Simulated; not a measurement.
# Li_i (void) (0) in a 72-atom cell of MgF2 (P4_2/mnm)

How does the lattice of MgF2 (P4_2/mnm) respond to Li_i (void) at charge 0, and which states lie at the filling edge? The model is a cell of 72 host atoms with 1 Li put in.

Calculated with an electronic-structure code; plane-wave PAW DFT, PBEsol; relaxation and single points of a defect supercell.

### 1. Set-up

The cell holds 73 atoms: 24 Mg, 48 F and 1 Li. Its edges and angles: a = 9.279 Å, b = 9.279 Å, c = 9.191 Å, α = 90.0°, β = 90.0°, γ = 90.0°. It derives from MgF2 (space group P4_2/mnm). Nearest the centre at fractional (0.000, 0.250, 0.250): Li73 at 0.00 Å, F6 at 1.84 Å, F45 at 1.84 Å, F40 at 1.84 Å, F11 at 1.84 Å, Mg26 at 2.44 Å, Mg8 at 2.44 Å, Mg37 at 2.44 Å.

The host's dielectric constants go in as inputs: (2.03, 2.03, 2.06) for the electrons alone, (5.73, 5.73, 4.84) with the ions, from a response run on this crystal (DFPT, PBEsol) at that run's own cell.

The cell's shortest repeat is 9.2 Å.

The run is spin-polarised, with the moment locked to 1 μB.

### 2. Relaxation, PBEsol

Each atom starts 0.05 Å or so off its site in a random direction: a symmetric start keeps its symmetry, and would miss off-centre moves and Jahn–Teller distortions. Forces are taken at one point at (¼, ¼, ¼). The electron count is odd, so at least one spin is unpaired; this run locks the moment at 1 μB.

Contents of q0_M1.relax/input.yaml:

```yaml
crystal:
  lattice:
    - [9.27873723, 0.0, 0.0]
    - [0.0, 9.27873723, 0.0]
    - [0.0, 0.0, 9.19092355]
  atoms:
    - { symbol: Mg, position: [0.25, 0.25, 0.16666667] }
    - { symbol: Mg, position: [0.0, 0.0, 0.0] }
    - { symbol: F, position: [0.34826869, 0.34826869, 0.0] }
    - { symbol: F, position: [0.40173131, 0.09826869, 0.16666667] }
    - { symbol: F, position: [0.15173131, 0.15173131, 0.0] }
    - { symbol: F, position: [0.09826869, 0.40173131, 0.16666667] }
    - { symbol: Mg, position: [0.25, 0.25, 0.5] }
    - { symbol: Mg, position: [0.0, 0.0, 0.33333333] }
    - { symbol: F, position: [0.34826869, 0.34826869, 0.33333333] }
    - { symbol: F, position: [0.40173131, 0.09826869, 0.5] }
    - { symbol: F, position: [0.15173131, 0.15173131, 0.33333333] }
    - { symbol: F, position: [0.09826869, 0.40173131, 0.5] }
    - { symbol: Mg, position: [0.25, 0.25, 0.83333333] }
    - { symbol: Mg, position: [0.0, 0.0, 0.66666667] }
    - { symbol: F, position: [0.34826869, 0.34826869, 0.66666667] }
    - { symbol: F, position: [0.40173131, 0.09826869, 0.83333333] }
    - { symbol: F, position: [0.15173131, 0.15173131, 0.66666667] }
    - { symbol: F, position: [0.09826869, 0.40173131, 0.83333333] }
    - { symbol: Mg, position: [0.25, 0.75, 0.16666667] }
    - { symbol: Mg, position: [0.0, 0.5, 0.0] }
    - { symbol: F, position: [0.34826869, 0.84826869, 0.0] }
    - { symbol: F, position: [0.40173131, 0.59826869, 0.16666667] }
    - { symbol: F, position: [0.15173131, 0.65173131, 0.0] }
    - { symbol: F, position: [0.09826869, 0.90173131, 0.16666667] }
    - { symbol: Mg, position: [0.25, 0.75, 0.5] }
    - { symbol: Mg, position: [0.0, 0.5, 0.33333333] }
    - { symbol: F, position: [0.34826869, 0.84826869, 0.33333333] }
    - { symbol: F, position: [0.40173131, 0.59826869, 0.5] }
    - { symbol: F, position: [0.15173131, 0.65173131, 0.33333333] }
    - { symbol: F, position: [0.09826869, 0.90173131, 0.5] }
    - { symbol: Mg, position: [0.25, 0.75, 0.83333333] }
    - { symbol: Mg, position: [0.0, 0.5, 0.66666667] }
    - { symbol: F, position: [0.34826869, 0.84826869, 0.66666667] }
    - { symbol: F, position: [0.40173131, 0.59826869, 0.83333333] }
    - { symbol: F, position: [0.15173131, 0.65173131, 0.66666667] }
    - { symbol: F, position: [0.09826869, 0.90173131, 0.83333333] }
    - { symbol: Mg, position: [0.75, 0.25, 0.16666667] }
    - { symbol: Mg, position: [0.5, 0.0, 0.0] }
    - { symbol: F, position: [0.84826869, 0.34826869, 0.0] }
    - { symbol: F, position: [0.90173131, 0.09826869, 0.16666667] }
    - { symbol: F, position: [0.65173131, 0.15173131, 0.0] }
    - { symbol: F, position: [0.59826869, 0.40173131, 0.16666667] }
    - { symbol: Mg, position: [0.75, 0.25, 0.5] }
    - { symbol: Mg, position: [0.5, 0.0, 0.33333333] }
    - { symbol: F, position: [0.84826869, 0.34826869, 0.33333333] }
    - { symbol: F, position: [0.90173131, 0.09826869, 0.5] }
    - { symbol: F, position: [0.65173131, 0.15173131, 0.33333333] }
    - { symbol: F, position: [0.59826869, 0.40173131, 0.5] }
    - { symbol: Mg, position: [0.75, 0.25, 0.83333333] }
    - { symbol: Mg, position: [0.5, 0.0, 0.66666667] }
    - { symbol: F, position: [0.84826869, 0.34826869, 0.66666667] }
    - { symbol: F, position: [0.90173131, 0.09826869, 0.83333333] }
    - { symbol: F, position: [0.65173131, 0.15173131, 0.66666667] }
    - { symbol: F, position: [0.59826869, 0.40173131, 0.83333333] }
    - { symbol: Mg, position: [0.75, 0.75, 0.16666667] }
    - { symbol: Mg, position: [0.5, 0.5, 0.0] }
    - { symbol: F, position: [0.84826869, 0.84826869, 0.0] }
    - { symbol: F, position: [0.90173131, 0.59826869, 0.16666667] }
    - { symbol: F, position: [0.65173131, 0.65173131, 0.0] }
    - { symbol: F, position: [0.59826869, 0.90173131, 0.16666667] }
    - { symbol: Mg, position: [0.75, 0.75, 0.5] }
    - { symbol: Mg, position: [0.5, 0.5, 0.33333333] }
    - { symbol: F, position: [0.84826869, 0.84826869, 0.33333333] }
    - { symbol: F, position: [0.90173131, 0.59826869, 0.5] }
    - { symbol: F, position: [0.65173131, 0.65173131, 0.33333333] }
    - { symbol: F, position: [0.59826869, 0.90173131, 0.5] }
    - { symbol: Mg, position: [0.75, 0.75, 0.83333333] }
    - { symbol: Mg, position: [0.5, 0.5, 0.66666667] }
    - { symbol: F, position: [0.84826869, 0.84826869, 0.66666667] }
    - { symbol: F, position: [0.90173131, 0.59826869, 0.83333333] }
    - { symbol: F, position: [0.65173131, 0.65173131, 0.66666667] }
    - { symbol: F, position: [0.59826869, 0.90173131, 0.83333333] }
    - { symbol: Li, position: [0.0, 0.25, 0.25] }
  host:
    repeats: [2, 2, 3]
    atoms:
      - { symbol: Mg, position: [0.5, 0.5, 0.5] }
      - { symbol: Mg, position: [0.0, 0.0, 0.0] }
      - { symbol: F, position: [0.69653738, 0.69653738, 0.0] }
      - { symbol: F, position: [0.80346262, 0.19653738, 0.5] }
      - { symbol: F, position: [0.30346262, 0.30346262, 0.0] }
      - { symbol: F, position: [0.19653738, 0.80346262, 0.5] }
basis:
  ecutwfc: 420
  xc_grid: 2
hamiltonian:
  xc: pbesol
  pseudopotentials: { kind: paw, paw: { folder: soft_1 }, xc_functional: pbe }
kpoints:
  mp_grid: { grid: [1, 1, 1], shift: [0.25, 0.25, 0.25] }
magnetization:
  spin_polarized: true
  initial_magnetization: 1
  spin_locking: { lock_magnetization: hard }
scf:
  occupations: { method: fixed }
  max_iter: 100
output:
  forces: true
  charged_corrections:
    epsilon: [2.03, 2.03, 2.06]
    static_epsilon: [5.73, 5.73, 4.84]
    defect_position: [0.0, 0.25, 0.25]
relax:
  f_tol: 0.02
  max_steps: 80
  random_displacement: { amplitude: 0.05, seed: 8357 }
checkpoint:
  write: "../q0_M1.relax.run"
  compress: false
  write_wavefunctions: true
  write_every: 100000
```

Command:

```console
dft run input.yaml --threads 4 --pin off --max-ram 7536MiB --backend cpu --events-out ev --progress --plain --runs-dir out
```

Numbers of over 12 decimals in the logs are rounded to 6 here.

What it wrote:

```text
[... repeated set-up lines and file paths are left out, and long positions are rounded to six places ...]
Engine: dft, aarch64-unknown-linux-gnu
Pseudopotentials: kind: paw
Pseudopotential: Mg, paw, valence charge 10, recommended cutoff 420 eV (normal), soft_1/Mg.paw
Pseudopotential: F, paw, valence charge 7, recommended cutoff 420 eV (normal), soft_1/F.paw
Pseudopotential: Li, paw, valence charge 3, recommended cutoff 420 eV (normal), soft_1/Li.paw
Functional definition: PBEsol
  exchange = pbesol_x
  correlation = pbesol_c
Crystal: 73 atoms, lattice volume = 791.292 Å³
Basis set: ecut = 420 eV, 15483 PW (Γ), exchange–correlation on 128×128×128 points (8 copies of the dense FFT grid, shifted against one another)
Bands: 363, of which v1, the nominal top of the filled ones, is band 290 counted from 1 (289 counted from 0)
Symmetry: 1 space group operations
k-points: 1
Non-local potential: Mg, projectors of the file, l = 0: 3, l = 1: 2, l = 2: 1
Non-local potential: F, projectors of the file, l = 0: 2, l = 1: 2, l = 2: 1
Non-local potential: Li, projectors of the file, l = 0: 3, l = 1: 2, l = 2: 1
PAW form: soft (Blöchl's): semilocal exchange-correlation on the pseudo side does not see the compensation charge
PAW frozen core: Mg, regenerated for the run's functional, and the local potential with it (the file was generated under x = pbe(κ = 0.804, μ = 0.219515), c = pbe(β = 0.066725))
PAW frozen core: F, regenerated for the run's functional, and the local potential with it (the file was generated under x = pbe(κ = 0.804, μ = 0.219515), c = pbe(β = 0.066725))
PAW one-centre angular grid: Mg, 110 points (default); XC on 64 Gauss nodes
PAW one-centre angular grid: F, 110 points (default); XC on 64 Gauss nodes
PAW one-centre angular grid: Li, 110 points (default); XC on 64 Gauss nodes
Initial density: superposition of atomic densities (chi_scale 0.1, normalization cell, long waves kept (reshape's long-wave potential 0.33 eV rms))
Starting moments: Σ|m| = 1 μB on 73 of 73 sites
Initial wavefunctions: pseudopotential atomic-orbital guess
Functional: x = pbesol(κ = 0.804, μ = 0.123457), c = pbesol(β = 0.046)
SCF iter   1: F=—  HF=-84656.751006 eV  |F-HF|=—  |Δ(HF+E_count)|=         —  Δρ=6.01e-2 (↑5.88e-2 ↓6.01e-2)  dr2=7.60e1  dr2_m=2.42e-2  M=1.000 μB ∫|m|=1.002 μB  β_m=0.30  ethr=3.10e-3  ⟨swp⟩=5.0  Hψ=2162  notcnv=0  defer=140
preconditioner: auto → Resta (q_TF=auto, 2.590 Å⁻¹)  ε∞=3.7  [insulator: Δε(μ)=1.189 eV  Ē_g=13.771 eV  n_scr=250 (ndim 8)  ℏωp=22.4 eV  f_vac=0.003  ε∞_Penn≈3.7]
spin=Collinear: Resta preconditioning applied to the charge; magnetization (m = ρ↑ − ρ↓) channel mixes plain (no charge-response kernel on spin).
SCF iter   2: F=—  HF=-84639.426667 eV  |F-HF|=—  |Δ(HF+E_count)|=    1.73e1  Δρ=3.56e-2 (↑3.44e-2 ↓3.56e-2)  dr2=3.08e1  dr2_m=1.13e-2  M=1.000 μB ∫|m|=1.004 μB  β_m=0.50  ethr=3.10e-3  ⟨swp⟩=2.0  Hψ=1316  notcnv=0  defer=134
SCF iter   3: F=—  HF=-84630.861111 eV  |F-HF|=—  |Δ(HF+E_count)|=    8.57e0  Δρ=1.04e-2 (↑9.99e-3 ↓1.04e-2)  dr2=3.99e0  dr2_m=1.05e-3  M=1.000 μB ∫|m|=1.022 μB  β_m=0.64  ethr=3.10e-3  ⟨swp⟩=3.0  Hψ=1540  notcnv=0  defer=140
SCF iter   4: F=—  HF=-84629.828216 eV  |F-HF|=—  |Δ(HF+E_count)|=    1.03e0  Δρ=2.43e-3 (↑2.37e-3 ↓2.43e-3)  dr2=2.20e-1  dr2_m=2.37e-4  M=1.000 μB ∫|m|=1.030 μB  β_m=0.73  ethr=6.89e-4  ⟨swp⟩=3.0  Hψ=1334  notcnv=0  defer=140
SCF iter   5: F=—  HF=-84629.823228 eV  |F-HF|=—  |Δ(HF+E_count)|=   4.99e-3  Δρ=8.77e-4 (↑8.70e-4 ↓8.77e-4)  dr2=1.84e-2  dr2_m=9.35e-6  M=1.000 μB ∫|m|=1.032 μB  β_m=0.87  ethr=3.80e-5  ⟨swp⟩=3.5  Hψ=1176  notcnv=0  defer=143
SCF iter   6: F=—  HF=-84629.837482 eV  |F-HF|=—  |Δ(HF+E_count)|=   1.43e-2  Δρ=6.00e-4 (↑6.00e-4 ↓6.00e-4)  dr2=6.26e-3  dr2_m=5.62e-7  M=1.000 μB ∫|m|=1.031 μB  β_m=0.72  ethr=3.18e-6  ⟨swp⟩=2.5  Hψ=982  notcnv=0  defer=143
SCF iter   7: F=—  HF=-84629.838400 eV  |F-HF|=—  |Δ(HF+E_count)|=   9.18e-4  Δρ=9.77e-5 (↑9.77e-5 ↓9.44e-5)  dr2=2.11e-4  dr2_m=1.22e-6  M=1.000 μB ∫|m|=1.031 μB  β_m=0.86  ethr=1.08e-6  ⟨swp⟩=2.0  Hψ=1115  notcnv=0  defer=143
SCF iter   8: F=—  HF=-84629.838759 eV  |F-HF|=—  |Δ(HF+E_count)|=   3.60e-4  Δρ=1.94e-5 (↑1.94e-5 ↓1.93e-5)  dr2=8.46e-6  dr2_m=2.36e-8  M=1.000 μB ∫|m|=1.031 μB  β_m=0.92  ethr=3.65e-8  ⟨swp⟩=2.0  Hψ=951  notcnv=0  defer=143
SCF iter   9: F=-84629.838764 eV  HF=-84629.838766 eV  |F-HF|=2.50e-6  |Δ(HF+E_count)|=   7.14e-6  Δρ=1.54e-5 (↑1.54e-5 ↓1.52e-5)  dr2=4.01e-6  dr2_m=3.34e-9  M=1.000 μB ∫|m|=1.031 μB  ethr=1.46e-9  ⟨swp⟩=3.0  Hψ=1782  notcnv=0
SCF 1 converged in 9 iterations: F = -84629.838764 eV  dr2 = 4.01e-6
  greatest PAW one-centre occupation: 1.000 electrons in one spin orbital (limit 2), on the Li atom at site 72 (counted from 0), in its partial waves of l = 0
relax step   1: F+E_penalty+E_count = -84629.83876374 eV  Δ(F+E_penalty+E_count) = +0.000e0 eV  max|allowed force component| = 2.801e0 eV/Å  Δτ_max = 0.0000 Å  (9 SCF iters, dr2 threshold 1.00e-5 eV, accepted)
[... the SCF cycles and remarks between the steps are left out from here to the last step ...]
relax step   2: F+E_penalty+E_count = -84630.87861501 eV  Δ(F+E_penalty+E_count) = -1.040e0 eV  max|allowed force component| = 1.965e0 eV/Å  Δτ_max = 0.0760 Å  (5 SCF iters, dr2 threshold 1.00e-4 eV, accepted)
relax step   3: F+E_penalty+E_count = -84631.74961552 eV  Δ(F+E_penalty+E_count) = -8.710e-1 eV  max|allowed force component| = 1.686e-1 eV/Å  Δτ_max = 0.1456 Å  (6 SCF iters, dr2 threshold 1.00e-4 eV, accepted)
relax step   4: F+E_penalty+E_count = -84631.77813925 eV  Δ(F+E_penalty+E_count) = -2.852e-2 eV  max|allowed force component| = 9.578e-2 eV/Å  Δτ_max = 0.1574 Å  (6 SCF iters, dr2 threshold 1.78e-6 eV, accepted)
relax step   5: F+E_penalty+E_count = -84631.79748234 eV  Δ(F+E_penalty+E_count) = -1.934e-2 eV  max|allowed force component| = 5.140e-2 eV/Å  Δτ_max = 0.1751 Å  (7 SCF iters, dr2 threshold 5.73e-7 eV, accepted)
relax step   6: F+E_penalty+E_count = -84631.80841847 eV  Δ(F+E_penalty+E_count) = -1.094e-2 eV  max|allowed force component| = 8.897e-2 eV/Å  Δτ_max = 0.1924 Å  (7 SCF iters, dr2 threshold 7.61e-7 eV, accepted)
relax step   7: F+E_penalty+E_count = -84631.82293942 eV  Δ(F+E_penalty+E_count) = -1.452e-2 eV  max|allowed force component| = 1.315e-2 eV/Å  Δτ_max = 0.1445 Å  (6 SCF iters, dr2 threshold 2.28e-6 eV, accepted)
relax step   8: F+E_penalty+E_count = -84631.82293960 eV  Δ(F+E_penalty+E_count) = -1.768e-7 eV  max|allowed force component| = 1.265e-2 eV/Å  Δτ_max = 0.0000 Å  (3 SCF iters, accepted)
SCF iter   1: F=—  HF=-84631.820168 eV  |F-HF|=—  |Δ(HF+E_count)|=         —  Δρ=5.88e-4 (↑5.51e-4 ↓5.88e-4)  dr2=5.04e-3  dr2_m=7.22e-6  M=1.000 μB ∫|m|=1.017 μB  β_m=0.30  ethr=1.24e-5  ⟨swp⟩=5.0  Hψ=1654  notcnv=0  defer=143
SCF iter   2: F=—  HF=-84631.820698 eV  |F-HF|=—  |Δ(HF+E_count)|=   5.30e-4  Δρ=4.25e-4 (↑3.98e-4 ↓4.25e-4)  dr2=2.76e-3  dr2_m=3.88e-6  M=1.000 μB ∫|m|=1.017 μB  β_m=0.65  ethr=8.71e-7  ⟨swp⟩=1.5  Hψ=775  notcnv=0  defer=142
SCF iter   3: F=—  HF=-84631.821267 eV  |F-HF|=—  |Δ(HF+E_count)|=   5.69e-4  Δρ=3.87e-5 (↑3.83e-5 ↓3.87e-5)  dr2=3.48e-5  dr2_m=1.70e-8  M=1.000 μB ∫|m|=1.017 μB  β_m=0.67  ethr=4.77e-7  ⟨swp⟩=2.0  Hψ=1124  notcnv=0  defer=143
SCF iter   4: F=—  HF=-84631.823104 eV  |F-HF|=—  |Δ(HF+E_count)|=   1.84e-3  Δρ=2.02e-5 (↑2.00e-5 ↓2.02e-5)  dr2=7.74e-6  dr2_m=3.46e-9  M=1.000 μB ∫|m|=1.017 μB  β_m=0.74  ethr=6.01e-9  ⟨swp⟩=2.0  Hψ=1140  notcnv=0  defer=137
SCF iter   5: F=—  HF=-84631.823107 eV  |F-HF|=—  |Δ(HF+E_count)|=   2.87e-6  Δρ=4.37e-6 (↑4.30e-6 ↓4.37e-6)  dr2=5.89e-7  dr2_m=2.39e-10  M=1.000 μB ∫|m|=1.017 μB  β_m=0.81  ethr=1.34e-9  ⟨swp⟩=2.0  Hψ=1115  notcnv=0  defer=137
SCF iter   6: F=-84631.823107 eV  HF=-84631.823107 eV  |F-HF|=1.44e-8  |Δ(HF+E_count)|=   3.13e-7  Δρ=1.10e-6 (↑1.08e-6 ↓1.10e-6)  dr2=3.30e-8  dr2_m=2.98e-11  M=1.000 μB ∫|m|=1.017 μB  ethr=1.73e-11  ⟨swp⟩=3.5  Hψ=1893  notcnv=0
SCF 9 converged in 6 iterations: F = -84631.823107 eV  dr2 = 3.30e-8
relax step   9: F+E_penalty+E_count = -84631.82310688 eV  Δ(F+E_penalty+E_count) = -1.673e-4 eV  max|allowed force component| = 1.320e-2 eV/Å  Δτ_max = 0.0453 Å  (6 SCF iters, accepted)
NSCF: frozen V_eff on 1 k-points
the band table was solved once a step of the walk had ended and its energy, with any forces and stress, was formed, with the checks that follow a solve (2929 applications of the Hamiltonian). They found nothing against the state; [...]
SCF converged after 6 iterations
Stability checked in part: among states of this total moment the steps that led to this state did not find it unstable. No probe was made; neither looks for a lower state of another moment (fixed_total_moment; see scf.lower_state_search)
Magnetization: 1.0000 μB (290.0000 up, 289.0000 down)
Absolute magnetization: 1.0191 μB (∫|ρ↑−ρ↓|, with the PAW one-centre terms)
Spin contamination: 0.0002 ħ² per cell (⟨S²⟩ above its minimum at these occupations)
Per-site moments (μB) at R_I (Å): [(0.00438868, 0.796074), (0.00399602, 0.807759), (0.00266197, 0.800393), [... 70 left out ...]
Free energy (F): -84631.823107 eV
Harris-Foulkes:  -84631.823107 eV  (|F-HF|=1.44e-8)
Internal energy: -84631.823107 eV  (E = F + TS)
E sigma→0 (E₀):  -84631.823107 eV
Fermi energy:    9.651682 (↑ 9.651682, ↓ 2.210804) eV
--- Per-component energies (eV) ---
  E_band       = -9919.984428
  E_kinetic    = 11273.821237
  E_local      = -66201.163518  (includes V_loc(G=0)·N_el)
  E_nonlocal   = 8868.463423
  E_hartree    = 23123.622791
  E_xc         = -4320.496370
  E_vxc        = -5581.028119  (∫ρ·V_xc dr)
  E_paw        = -16496.559460  (= ΣΔE_a)
  E_vpaw       = -4527.360150  (= ΣTr[D̂ρ^β])
  E_aug_tail   = 0.030220  (compensation charges beyond the density's cutoff)
  E_ewald      = -40882.991373
  E_core_change = 3.449944  (= ΣΔE_core)
  E_smearing   = -0.000000  (= −TS)
  E_closure    = 0.000000  (closes the sum)
  Σ components = -84631.823107   (vs F -84631.823107, Δ=0.00e0)
--- Forces (eV/Å), atoms counted from 1 ---
  atom   1  Mg    -0.01087371     0.00055178     0.00625093
  atom   2  Mg    -0.00312977    -0.00226912     0.00332863
  [... 3 atoms left out ...]
  atom   6  F     -0.01224115    -0.00861728     0.00046613
  [... 1 atom left out ...]
  atom   8  Mg    -0.00080471     0.00277688    -0.00233807
  [... 2 atoms left out ...]
  atom  11  F      0.01077812    -0.01196026     0.00705581
  atom  12  F      0.00055658     0.00080917    -0.00012340
  [... 13 atoms left out ...]
  atom  26  Mg     0.00010073    -0.00326121    -0.00288110
  [... 10 atoms left out ...]
  atom  37  Mg     0.01051911    -0.00091165     0.00563672
  [... 2 atoms left out ...]
  atom  40  F      0.01320058     0.00937496     0.00129035
  [... 4 atoms left out ...]
  atom  45  F     -0.01103566     0.01114230     0.00750906
  [... 27 atoms left out ...]
  atom  73  Li    -0.00017172    -0.00055921     0.00581984
  max |Σ_I F_I| component: 9.96e-5 eV/Å
--- Band table (eV) ---
  k-point 0 ↑: bands = ["-68.4116", "-68.4116", "-68.2654", "-68.2653", [... 355 left out ...] "17.8311", "17.8747", "17.8965", "17.9665"]
  k-point 0 ↓: bands = ["-68.4067", "-68.4066", "-68.2611", "-68.2610", [... 355 left out ...] "17.8997", "17.9352", "17.9572", "18.0242"]
--- Relaxed structure (9 steps of the walk, 9 accepted, 0 SCFs on fresh bases) ---
  F+E_penalty+E_count = -84631.82310688 eV   max|allowed force component| = 1.320e-2 eV/Å
  atoms:
    - { symbol: Mg, position: [0.273252, 0.256303, 0.168051] }
    - { symbol: Mg, position: [1.1506856052367952e-5, -0.009198, -0.001368] }
    [... 3 atoms left out ...]
    - { symbol: F, position: [0.107949, 0.410245, 0.167886] }
    [... 1 atom left out ...]
    - { symbol: Mg, position: [-1.5084049163648233e-5, -0.009036, 0.337368] }
    [... 2 atoms left out ...]
    - { symbol: F, position: [0.138213, 0.163938, 0.319125] }
    - { symbol: F, position: [0.097574, 0.403917, 0.499270] }
    [... 13 atoms left out ...]
    - { symbol: Mg, position: [-0.001098, 0.508076, 0.337380] }
    [... 10 atoms left out ...]
    - { symbol: Mg, position: [0.725617, 0.242744, 0.168046] }
    [... 2 atoms left out ...]
    - { symbol: F, position: [0.890910, 0.088804, 0.167947] }
    [... 4 atoms left out ...]
    - { symbol: F, position: [0.860607, 0.335162, 0.319154] }
    [... 27 atoms left out ...]
    - { symbol: Li, position: [-0.000572, 0.249539, 0.167187] }
```

It took 3.7 min on 4 threads of Arm Neoverse V1, shared host; peak memory 3.2 GiB.

Relaxation path:

```csv
step,energy less that of the first step (eV),largest force component (eV/Å)
1,0.0000,2.8008
2,-1.0399,1.9646
3,-1.9109,0.1686
4,-1.9394,0.0958
5,-1.9587,0.0514
6,-1.9697,0.0890
7,-1.9842,0.0132
8,-1.9842,0.0127
9,-1.9843,0.0132
```

The atoms that moved most (Å, from the sites as typed, ahead of the random displacement, the mean shift of all atoms taken out):

| atom | dx | dy | dz | length |
| --- | --- | --- | --- | --- |
| Li73 | 0.000 | 0.000 | -0.763 | 0.763 |
| Mg37 | -0.221 | -0.063 | 0.011 | 0.230 |
| Mg1 | 0.221 | 0.063 | 0.011 | 0.230 |
| F39 | 0.120 | -0.116 | 0.154 | 0.227 |
| F5 | -0.119 | 0.116 | 0.154 | 0.227 |
| F11 | -0.120 | 0.118 | -0.133 | 0.214 |
| F45 | 0.120 | -0.117 | -0.132 | 0.213 |
| F40 | -0.095 | -0.083 | 0.010 | 0.127 |

The largest force component ends at 0.0132 eV/Å, within the tolerance of 0.02 eV/Å. The energy fell by 1.98 eV, counted from the randomly displaced start.

Neighbours of Li73 at the end:

```csv
atom,distance (Å)
F6,1.799
F40,1.800
F39,2.048
F5,2.049
F11,2.059
F45,2.059
Mg37,2.541
Mg1,2.542
```

[end of part 1 of 2]

[Logs are printed without paths, hosts, clocks, repeated set-up lines and the standing remarks that a program may print on its own settings, such as how far it seeks lower states.]

[Hosts, paths, dates, database ids (printed as entryN), source tags and the programs' standing remarks are cut or masked in the printed files.]

[A defect's name tells the site on which it was built; relaxed atoms can leave that site.]

[For some hosts the program warned that the k-mesh of the response run may be too coarse for force constants and the static dielectric constant; such warnings are not shown here.]
